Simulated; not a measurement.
Records of electronic-structure calculations.

```json
{"subject": "How BAs (F-43m) expands on warming", "lattice_ang": [[0.0, 2.366, 2.366], [2.366, 0.0, 2.366], [2.366, 2.366, 0.0]], "atoms": [["B", 0.0, 0.0, 0.0], ["As", 0.25, 0.25, 0.25]], "method": "DFT LDA, scalar-relativistic, plane waves, PAW", "program": "unnamed code", "settings_of_one_run": "cutoff 487.2 eV, 12×12×12 k-mesh, fixed occupations, highest temperature 800 K, menu sort converge, 4×4×4 q-mesh", "cost": "8 runs, 46 min in all on 4 threads of Arm Neoverse V2, shared host (the runs of this entry)", "notes": "The program’s warnings: phonon interpolation lacks quadrupole term and thermal expansion settings.", "results": {"settings_of_these_figures": "LDA, 487.2 eV, k 12×12×12, q 4×4×4", "volume_expansion_coefficient_at_298_k": "11.89 1e-6/K", "c_p_at_298_k": "17.06 J/mol-atom/K", "entropy_at_298_k": "15.69 J/mol-atom/K", "isothermal_bulk_modulus_at_298_k": "142.8 GPa", "grueneisen_parameter_at_298_k": "0.8039", "volume_at_298_k": "13.37 Å³/atom", "principal_linear_expansion_coefficients_at_298_k": "3.965, 3.965, 3.965 1e-6/K"}}
```

[Logs are printed without paths, hosts, clocks, repeated set-up lines and the standing remarks that a program may print on its own settings, such as how far it seeks lower states.]

[Hosts, paths, dates, database ids (printed as entryN), source tags and the programs' standing remarks are cut or masked in the printed files.]

[A step with changed settings may run another functional than the one named; its input shows which.]
